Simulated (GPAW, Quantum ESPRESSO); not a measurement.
IrO2 (P4_2/mnm), O K edge of atom 3, with 1 Ir at 1.96 Å and 2 Ir at 2.00 Å (distorted trigonal planar, site symmetry m2m). Method: Quantum ESPRESSO XSpectra, LDA, excited-electron core hole (neutral cell), 12-atom cell with 5.5 Å between holes, 7×7×7 k points, dipole transitions, Lorentzian half width 0.3 eV up to 4 eV, rising linearly to 2.5 eV at 25 eV, without spin-orbit coupling.

```
Ir O
1.0
     4.50510    0.00000    0.00000
     0.00000    4.50510    0.00000
     0.00000    0.00000    3.15860
Ir O
2 4
Direct
  0.50000 0.50000 0.50000
  0.00000 0.00000 0.00000
  0.80770 0.19230 0.50000
  0.69230 0.69230 0.00000
  0.19230 0.80770 0.50000
  0.30770 0.30770 0.00000
```

Energy from the energy zero of the input (xe0, at the border of filled and empty states); a common scale on which the isotropic spectrum has a mean of 1 over the first 20 eV.

```csv
E (eV),curve 1,curve 2
-2.0,0.04,0.07
-1.5,0.05,0.09
-1.0,0.08,0.12
-0.5,0.13,0.17
0.0,0.34,0.32
0.5,0.47,0.63
1.0,0.67,1.64
1.5,1.07,2.86
2.0,1.48,2.98
2.5,1.81,3.99
3.0,1.89,3.26
3.5,1.66,1.45
4.0,0.87,0.84
4.5,0.59,0.54
5.0,0.47,0.43
5.5,0.42,0.47
6.0,0.47,0.58
6.5,0.61,0.75
7.0,0.80,0.97
7.5,1.04,1.28
8.0,1.25,1.64
8.5,1.35,1.87
9.0,1.32,1.88
9.5,1.24,1.79
10.0,1.20,1.65
10.5,1.17,1.45
11.0,1.15,1.23
11.5,1.17,1.03
12.0,1.23,0.87
12.5,1.25,0.75
13.0,1.20,0.67
13.5,1.12,0.62
14.0,1.02,0.58
14.5,0.91,0.56
15.0,0.81,0.55
15.5,0.72,0.55
16.0,0.66,0.56
16.5,0.60,0.58
17.0,0.56,0.59
17.5,0.54,0.59
18.0,0.52,0.58
18.5,0.53,0.56
19.0,0.55,0.54
19.5,0.58,0.52
20.0,0.61,0.51
20.5,0.64,0.51
21.0,0.66,0.51
21.5,0.67,0.51
22.0,0.67,0.52
22.5,0.66,0.54
23.0,0.65,0.56
23.5,0.64,0.58
24.0,0.63,0.61
24.5,0.63,0.63
25.0,0.63,0.65
25.5,0.63,0.67
26.0,0.63,0.69
26.5,0.62,0.71
27.0,0.61,0.72
27.5,0.61,0.74
28.0,0.60,0.77
28.5,0.60,0.79
29.0,0.61,0.80
29.5,0.61,0.82
30.0,0.62,0.84
30.5,0.64,0.85
31.0,0.65,0.86
31.5,0.67,0.86
32.0,0.69,0.85
```

The curves are for the electric vector along different Cartesian axes of the cell as given, averaged over the symmetry-equivalent atoms. Which is which?

Curve 1: along x (⊥ c) (the other in-plane axis gives the same curve within 3 %), main maxima 2.8 eV (1.92), 8.6 eV (1.35) and 12.4 eV (1.25). Curve 2: along z (c), main maxima 2.7 eV (4.18) and 8.7 eV (1.90). A K edge sees empty p states; the first features are O p mixed into the empty d states of the Ir neighbours, and the broad ones above probably into the cations' higher empty bands. Each direction probes the empty orbitals that point along it. The unit cell's mesh shows no gap over 0.35 eV. That is right for a metallic compound; for a small-gap or correlated insulator it would be the fault of the functional or of the assumed magnetic order, and the hole would be screened too well. The holes are only 5.5 Å apart, so the shape is probably not converged with cell size; no larger cell was run here.

Wall times of the underlying runs (LDA, IrO2, cutoff 50 Ry), on shared hosts:

| program | run | atoms | k-mesh | core hole | hardware | wall time |
| --- | --- | --- | --- | --- | --- | --- |
| Quantum ESPRESSO's pw.x | SCF | 6 | 6×6×8 | – | 4 MPI ranks of Intel Xeon 6975P-C (Granite Rapids) | 18 s |
| Quantum ESPRESSO's pw.x | SCF | 12 | 6×6×6 | XCH | 4 MPI ranks of Intel Xeon 6975P-C (Granite Rapids) | 65 s |
| Quantum ESPRESSO's xspectra.x | a stored spectrum broadened anew | 12 | 7×7×7 | XCH | 1 thread of Intel Xeon 6975P-C (Granite Rapids) | 7 s |

Each time is that of one step. Some steps read the files of earlier runs, which need not all be listed here.

[Banner, clock and machine lines of the logs are left out without a mark of their own.]

[Logs are printed without paths, hosts, clocks, repeated set-up lines and the standing remarks that a program may print on its own settings, such as how far it seeks lower states.]

[Hosts, paths, dates, database ids (printed as entryN), source tags and the programs' standing remarks are cut or masked in the printed files.]

[Lists of maxima count a maximum above −3 eV only where it reaches 4 % of the highest in the window and stands out from its surroundings by 2 % of it (1.5 % where it reaches 55 %); shoulders and weaker maxima are passed over, and of the rest the first, up to two pre-edge ones and the few strongest are named.]

[This study's Quantum ESPRESSO runs used version 7.5.]
